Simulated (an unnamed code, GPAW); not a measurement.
## Accuracy in the optics of Pb2SO (model structure)

Settings are changed, step by step, from a base run on Pb2SO (model structure). The cell was made here by substitution or stacking, whether or not such a phase is known. It was built so: 1 of the 2 S atoms of the cell replaced by O in the Cmcm structure of PbS. The cell is first relaxed with the unnamed code.

Method: DFT, LDA, plane-wave PAW (GPAW data sets), scalar-relativistic, RPA, optical limit, in GPAW 26.7.0.

This is a report of a sequence of runs, with most program output left out.

### 1. Starting point

Symmetry: Amm2, No. 38, orthorhombic system. Conventional cell: a = 3.980 Å, b = 3.869 Å, c = 11.145 Å, α = 90.00°, β = 90.00°, γ = 90.00°. Nearest to Pb lie 1 O at 2.50 Å and 4 S at 2.78 Å. Pb has 1 S at 2.50 Å and 4 O at 2.78 Å nearest. Nearest to S lie 5 Pb at 2.50 to 2.78 Å. Nearest to O lie 5 Pb at 2.50 to 2.78 Å. 1 of the 2 S atoms of the cell replaced by O in the Cmcm structure of PbS. Farther neighbours and most contacts between anions are not listed.

### 2. Relaxation

Spectra hang on bond lengths, so the cell is first brought to its minimum.

This step: DFT, LDA, plane-wave PAW, default files, scalar-relativistic, relaxation (unnamed code).

input.yaml reads:

```yaml
crystal:
  lattice:
    - [1.93452174, -5.57238348, 0.0]
    - [1.93452174, 5.57238348, 0.0]
    - [0.0, 0.0, 3.98010946]
  atoms:
    - { symbol: Pb, position: [0.13056335, 0.86943665, 0.25] }
    - { symbol: Pb, position: [0.86943665, 0.13056335, 0.75] }
    - { symbol: S, position: [0.64520291, 0.35479709, 0.75] }
    - { symbol: O, position: [0.35479709, 0.64520291, 0.25] }
kpoints:
  mp_grid: { grid: [6, 6, 6] }
scf:
  occupations: { method: fermi_dirac, width: 0.05 }
hamiltonian:
  xc: lda
output:
  forces: true
  stress: true
  write_density: true
  write_potential: true
  elf: true
  volumetric_format: npy
relax:
  f_tol: 0.02
  max_steps: 50
  cell: {}
```

Started as:

```console
$ dft run input.yaml --threads 1 --pin off --max-ram 4096MiB --backend cpu --events-out ev --progress --plain --runs-dir out
```

Run time: 94 s. Hardware: 1 thread of Arm Neoverse V2, shared host; peak memory 0.37 GiB.

Step by step:

```
step  energy less that of the first step (eV)  largest force component (eV/Å)  pressure (GPa)  volume (Å³)
   1                                   0.0000                          1.1975           -1.31        85.81
   2                                  -0.2591                          0.3099            0.48        83.39
   3                                  -0.2374                          0.9032            1.80        84.24
   4                                  -0.2759                          0.0453           -0.16        84.52
   5                                  -0.2777                          0.0280            0.12        84.02
   6                                  -0.2777                          0.0200           -0.02        84.18
   7                                  -0.2778                          0.0013            0.00        84.12
  8*                                  -0.2759                          0.0013           -0.04        84.12
   9                                  -0.2760                          0.0003            0.00        84.04
 10*                                  -0.2759                          0.0003            0.00        84.04
```

Relaxation steps marked * repeat the geometry before them on a plane-wave basis chosen anew for their cell, so energy and pressure can jump there. Relaxation step 3 was tried and not accepted.

The run keeps the 4 symmetry operations that it works with, so distortions that break them were not tested.

```
conventional cell, symmetrised  before   after  change
                         a (Å)   3.980   3.966  -0.4 %
                         b (Å)   3.869   3.861  -0.2 %
                         c (Å)  11.145  10.977  -1.5 %
              volume (Å³/atom)   21.45   21.01  -2.1 %
```

The atoms that moved most (Å, as changes of fractional coordinates times the final cell):

```
atom     dx      dy     dz  length
  O4  0.000   0.145  0.000   0.145
 Pb2  0.000  -0.119  0.000   0.119
 Pb1  0.000  -0.116  0.000   0.116
  S3  0.000   0.090  0.000   0.090
```

The relaxed structure:

```
Pb S O
1.0
     1.93063   -5.48843    0.00000
     1.93063    5.48843    0.00000
     0.00000    0.00000    3.96581
Pb S O
2 1 1
Direct
  0.14113 0.85887 0.25000
  0.88032 0.11968 0.75000
  0.63699 0.36301 0.75000
  0.34156 0.65844 0.25000
```

The relaxation ends with a largest force component of 3.0e-4 eV/Å and a pressure of 0.00 GPa.

### 3. Ground state

The self-consistent density comes first; it also tells whether there is a gap, which decides the occupations and the need for a Drude term.

This step: DFT, LDA, plane-wave PAW (GPAW data sets), scalar-relativistic, ground state (GPAW 26.7.0).

gs.py reads:

```python
from ase import Atoms
from ase.dft.bandgap import bandgap
from gpaw import GPAW, PW, FermiDirac

atoms = Atoms(['Pb', 'Pb', 'S', 'O'],
              cell=[[1.93063272, -5.48843336, 0.00000000],
                    [1.93063272, 5.48843336, 0.00000000],
                    [0.00000000, 0.00000000, 3.96581250]],
              scaled_positions=[[0.14113275, 0.85886725, 0.25000000],
                                [0.88032124, 0.11967876, 0.75000000],
                                [0.63699059, 0.36300941, 0.75000000],
                                [0.34155542, 0.65844458, 0.25000000]],
              pbc=[True, True, True])
atoms.calc = GPAW(mode=PW(450), xc='LDA', kpts={'size': (6, 6, 6), 'gamma': True},
                  occupations=FermiDirac(0.05), maxiter=150, txt='gs.txt')
print('energy (eV)', atoms.get_potential_energy())
print('Fermi level (eV)', atoms.calc.get_fermi_level())
print('valence electrons', atoms.calc.get_number_of_electrons())
print('gap (eV)', bandgap(atoms.calc, output=None)[0])
print('direct gap (eV)', bandgap(atoms.calc, direct=True, output=None)[0])
atoms.calc.write('gs.gpw')
```

Started as:

```console
$ OMP_NUM_THREADS=1 python gs.py
```

This step gave:

```
energy       : -21.06 eV
Fermi energy : 6.952 eV
electrons    : 40
```

There are states at the Fermi level within the smearing, so the occupations stay smeared and the carriers get a Drude term.

### 4. Bands for the response

At the fixed density, many empty bands are solved on the mesh of the response, since the spectrum sums over them.

This step: DFT, LDA, plane-wave PAW (GPAW data sets), scalar-relativistic, bands at fixed density (GPAW 26.7.0).

nscf.py reads:

```python
from ase.dft.bandgap import bandgap
from gpaw import GPAW, FermiDirac

calc = GPAW('gs.gpw').fixed_density(kpts={'size': (10, 10, 8), 'gamma': True}, nbands=67, convergence={'bands': 61},
                                    occupations=FermiDirac(0.05), txt='nscf.txt')
print('gap (eV)', bandgap(calc, output=None)[0])
print('direct gap (eV)', bandgap(calc, direct=True, output=None)[0])
print('top band over the Fermi level (eV)', min(calc.get_eigenvalues(kpt=k)[60] for k in range(len(calc.get_ibz_k_points()))) - calc.get_fermi_level())
calc.write('full.gpw', mode='all')
```

Started as:

```console
$ OMP_NUM_THREADS=1 python nscf.py
```

### 5. Dielectric function, RPA

Transitions between filled and empty bands, summed over the zone, give the optical response, so mesh, band count and broadening shape it.

The induced potential is part of this response.

This step: DFT, LDA, plane-wave PAW (GPAW data sets), scalar-relativistic, RPA, optical limit (GPAW 26.7.0).

df.py reads:

```python
from gpaw.response.df import DielectricFunction

df = DielectricFunction('full.gpw', frequencies={'type': 'nonlinear', 'domega0': 0.03, 'omega2': 8},
                        ecut=50,
                        eta=0.2,
                        nbands=61,
                        rate=0.1,
                        txt='df.txt')
for direction in ['x', 'y', 'z']:
    df.get_dielectric_function(xc='RPA', direction=direction, filename=f'df_{direction}.csv')
```

Started as:

```console
$ OMP_NUM_THREADS=1 python df.py
```

Numbers from this step:

| Item | Value |
| --- | --- |
| centre of weight of the strongest loss peak in the window | 15.75 eV |

Sum at mesh points, not converged in k. Table of Im ε by photon energy; read off at these points:

```
photon energy (eV)  E ∥ x  E ∥ y  E ∥ z
               1.0   8.70   4.52   11.7
               1.3   11.8   4.39   10.9
               2.0   9.39   5.72   11.7
               2.7   18.1   11.9   26.2
               3.0   16.4   14.7   19.4
               4.0   12.3   11.8   11.4
               5.0   7.61   8.59   7.42
               6.0   5.25   5.23   5.02
               7.0   2.80   3.42   3.01
               8.0   2.50   3.03   2.54
               9.0   2.20   2.12   1.99
              10.0   2.02   2.28   1.80
              11.0   1.62   2.23   1.57
              12.0   1.26   1.48   1.22
              13.0   1.18   1.16   1.06
              14.0  0.903  0.869  0.914
              15.0  0.602  0.757  0.642
              16.0  0.452  0.594  0.454
              17.0  0.427  0.532  0.432
              18.0  0.523  0.559  0.505
              19.0  0.537  0.622  0.546
              20.0  0.566  0.662  0.608
              21.0  0.660  0.626  0.659
              22.0  0.586  0.518  0.597
              23.0  0.512  0.440  0.468
              24.0  0.328  0.341  0.354
```

The most distinct maxima of the Im ε (E ∥ x) lie at 1.35 and 2.66 eV, the highest at 2.66 eV.

### 6. Carrier damping, 0.4 eV

The carriers' scattering rate is a typed number in the Drude term.

Changes to df.py since step 5:

```diff
@@ -6,5 +6,5 @@
                         nbands=61,
-                        rate=0.1,
+                        rate=0.4,
                         txt='df.txt')
-for direction in ['x', 'y', 'z']:
+for direction in ['x']:
     df.get_dielectric_function(xc='RPA', direction=direction, filename=f'df_{direction}.csv')
```

Started as:

```console
$ OMP_NUM_THREADS=1 python df.py
```

The runs together. The Im ε by photon energy; read off at these points:

```
photon energy (eV)  base run  carrier damping, 0.4 eV
              0.50      6.18                        -
              1.00      8.70                        -
              1.35      11.9                     12.0
              1.50      11.5                     11.7
              2.00      9.39                     9.45
              2.50      17.1                     17.1
              2.66      18.2                     18.2
              3.00      16.4                     16.4
              3.50      14.0                     14.0
              4.00      12.3                     12.3
              4.50      9.07                     9.07
              5.00      7.61                     7.61
              5.50      6.34                     6.35
              6.00      5.25                     5.25
              6.50      3.81                     3.81
              7.00      2.80                     2.80
              7.50      2.51                     2.51
              8.00      2.50                     2.50
              8.50      2.12                     2.12
              9.00      2.20                     2.20
              9.50      1.92                     1.92
             10.00      2.02                     2.02
             10.50      2.08                     2.08
             11.00      1.62                     1.62
             11.50      1.45                     1.45
             12.00      1.26                     1.26
             12.50      1.23                     1.23
             13.00      1.18                     1.18
             13.50      1.03                     1.03
             14.00     0.903                    0.903
             14.50     0.729                    0.729
             15.00     0.602                    0.602
             15.50     0.492                    0.493
             16.00     0.452                    0.452
             16.50     0.451                    0.451
             17.00     0.427                    0.427
             17.50     0.462                    0.462
             18.00     0.523                    0.523
             18.50     0.572                    0.572
             19.00     0.537                    0.537
             19.50     0.549                    0.549
             20.00     0.566                    0.566
             20.50     0.616                    0.616
             21.00     0.660                    0.660
             21.50     0.661                    0.661
             22.00     0.586                    0.586
             22.50     0.586                    0.586
             23.00     0.512                    0.512
             23.50     0.394                    0.394
             24.00     0.328                    0.328
             24.50     0.306                    0.306
```

The centre of weight of the strongest loss peak stays at 15.8 eV.

### 7. One more variant

In this try the input is made faulty on purpose, to show what that does.

Changes to df.py since step 6:

```diff
@@ -6,3 +6,4 @@
                         nbands=61,
-                        rate=0.4,
+                        rate=0.1,
+                        intraband=False,
                         txt='df.txt')
```

Started as:

```console
$ OMP_NUM_THREADS=1 python df.py
```

The run finished. A setting was moved off its sound value on purpose, so it serves as a test and not as the result.

The fault put into the input: the carriers' term left out of a metal.

The base run's input doesn't have this fault.

The centre of weight of the strongest loss peak hardly moves (15.75 to 15.74 eV).

The runs together. Table of Im ε by photon energy; read off at these points:

```
photon energy (eV)  sound run  this run
               1.0       8.70      8.53
               1.3       11.8      11.7
               2.0       9.39      9.37
               2.7       18.1      18.1
               3.0       16.4      16.3
               4.0       12.3      12.3
               5.0       7.61      7.61
               6.0       5.25      5.25
               7.0       2.80      2.80
               8.0       2.50      2.50
               9.0       2.20      2.20
              10.0       2.02      2.02
              11.0       1.62      1.62
              12.0       1.26      1.26
              13.0       1.18      1.18
              14.0      0.903     0.903
              15.0      0.602     0.602
              16.0      0.452     0.452
              17.0      0.427     0.427
              18.0      0.523     0.523
              19.0      0.537     0.537
              20.0      0.566     0.566
              21.0      0.660     0.660
              22.0      0.586     0.586
              23.0      0.512     0.512
              24.0      0.328     0.328
```

### 8. Broadening, 0.5 eV

Only the lines' width or shape changes, not the transitions.

Changes to df.py since step 7:

```diff
@@ -4,6 +4,5 @@
                         ecut=50,
-                        eta=0.2,
+                        eta=0.5,
                         nbands=61,
                         rate=0.1,
-                        intraband=False,
                         txt='df.txt')
```

Started as:

```console
$ OMP_NUM_THREADS=1 python df.py
```

The runs together. The Im ε by photon energy; read off at these points:

```
photon energy (eV)  base run  broadening, 0.5 eV
              0.50      6.18                5.16
              1.00      8.70                7.47
              1.35      11.9                9.07
              1.50      11.5                9.42
              2.00      9.39                10.2
              2.50      17.1                13.2
              2.66      18.2                13.8
              2.78      17.6                13.9
              3.00      16.4                13.6
              3.50      14.0                12.4
              4.00      12.3                11.0
              4.50      9.07                8.92
              5.00      7.61                7.43
              5.50      6.34                6.24
              6.00      5.25                5.13
              6.50      3.81                4.05
              7.00      2.80                3.21
              7.50      2.51                2.75
              8.00      2.50                2.53
              8.50      2.12                2.32
              9.00      2.20                2.20
              9.50      1.92                2.05
             10.00      2.02                2.01
             10.50      2.08                1.92
             11.00      1.62                1.68
             11.50      1.45                1.50
             12.00      1.26                1.34
             12.50      1.23                1.25
             13.00      1.18                1.16
             13.50      1.03                1.04
             14.00     0.903               0.917
             14.50     0.729               0.779
             15.00     0.602               0.663
             15.50     0.492               0.574
             16.00     0.452               0.523
             16.50     0.451               0.502
             17.00     0.427               0.488
             17.50     0.462               0.506
             18.00     0.523               0.538
             18.50     0.572               0.562
             19.00     0.537               0.558
             19.50     0.549               0.562
             20.00     0.566               0.579
             20.50     0.616               0.604
             21.00     0.660               0.627
             21.50     0.661               0.619
             22.00     0.586               0.581
             22.50     0.586               0.553
             23.00     0.512               0.495
             23.50     0.394               0.416
             24.00     0.328               0.359
             24.50     0.306               0.329
```

(Part 1 of 2 ends here.)

[Machine, clock and banner lines and Python warnings are left out of the logs.]

[Logs are printed without paths, hosts, clocks, repeated set-up lines and the standing remarks that a program may print on its own settings, such as how far it seeks lower states.]

[Hosts, paths, dates, database ids (printed as entryN), source tags and the programs' standing remarks are cut or masked in the printed files.]
